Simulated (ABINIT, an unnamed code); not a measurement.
BaO (Fm-3m), treated twice.

The database entry behind the starting cell differs from later determinations by our own check (about 0.7 % short), so it need not match the best structure at ambient conditions.

The structure is cubic, space group Fm-3m (No. 225). Conventional cell: a = 5.500 Å, b = 5.500 Å, c = 5.500 Å, α = 90.00°, β = 90.00°, γ = 90.00°. Ba has 6 O at 2.75 Å nearest. Nearest to O lie 6 Ba at 2.75 Å. Farther neighbours and most contacts between anions are not listed.

```xyz
2
Lattice="0.0000 2.7500 2.7500 2.7500 0.0000 2.7500 2.7500 2.7500 0.0000" Properties=species:S:1:pos:R:3 pbc="T T T"
Ba    0.0000    0.0000    0.0000
O     2.7500    2.7500    2.7500
```

The cell and positions come from the Crystallography Open Database and are kept as given unless a step says otherwise. Spin-orbit coupling is left out unless a run names it.

The first (ABINIT, G0W0 on PBE, norm-conserving files, 6×6×6 mesh, 228 bands, screening to 247.6 eV, Godby-Needs plasmon pole) moved the gap on the mesh from 1.94 eV to 3.01 eV.

Question: What gap does the second give (unnamed code, G0W0 on PBE, PAW, 6×6×6 mesh, 228 bands, screening to 247.62 eV, contour deformation)?

3.19 eV, that is +0.17 eV from the first. The starting gaps already differ by +0.03 eV, and the corrections by +0.14 eV.

In the G0W0 run levels were corrected at 2 k points alone, so a gap called «on the mesh» is the least over those, and an edge elsewhere would be missed.

The many-body steps are scalar-relativistic: spin-orbit coupling is not in them.

Measured cost of this study's runs, whether or not they are used above (PBE, BaO, 2 atoms, k-mesh 6×6×6), on shared hosts:

| program | run | cutoff | bands | empty bands | screening cutoff | frequencies | hardware | wall time |
| --- | --- | --- | --- | --- | --- | --- | --- | --- |
| unnamed code | G0W0 | 420 eV | – | 220 | 247.6 eV | contour deformation | 8 threads of Intel Xeon Platinum 8488C (Sapphire Rapids) | 26 s |

Each time is that of one step. Some steps read the files of earlier runs, which need not all be listed here.

[Paths, hosts, dates, memory and timing lines, banners, echoed tables and standing remarks are left out of the program output.]

[Logs are printed without paths, hosts, clocks, repeated set-up lines and the standing remarks that a program may print on its own settings, such as how far it seeks lower states.]

[Runs of the session that timed out or met a known fault of the program may be left out.]

[Hosts, paths, dates, database ids (printed as entryN), source tags and the programs' standing remarks are cut or masked in the printed files.]

[G0W0 gaps are taken among the corrected bands and points alone; a level outside them can change the order at an edge.]

[Where the unnamed code stands beside ABINIT at settings called matched, ABINIT's density can come from a denser mesh and the files from another edition; pairs whose starting gaps differed by over 0.03 eV were left out, so agreement reads better than it is.]
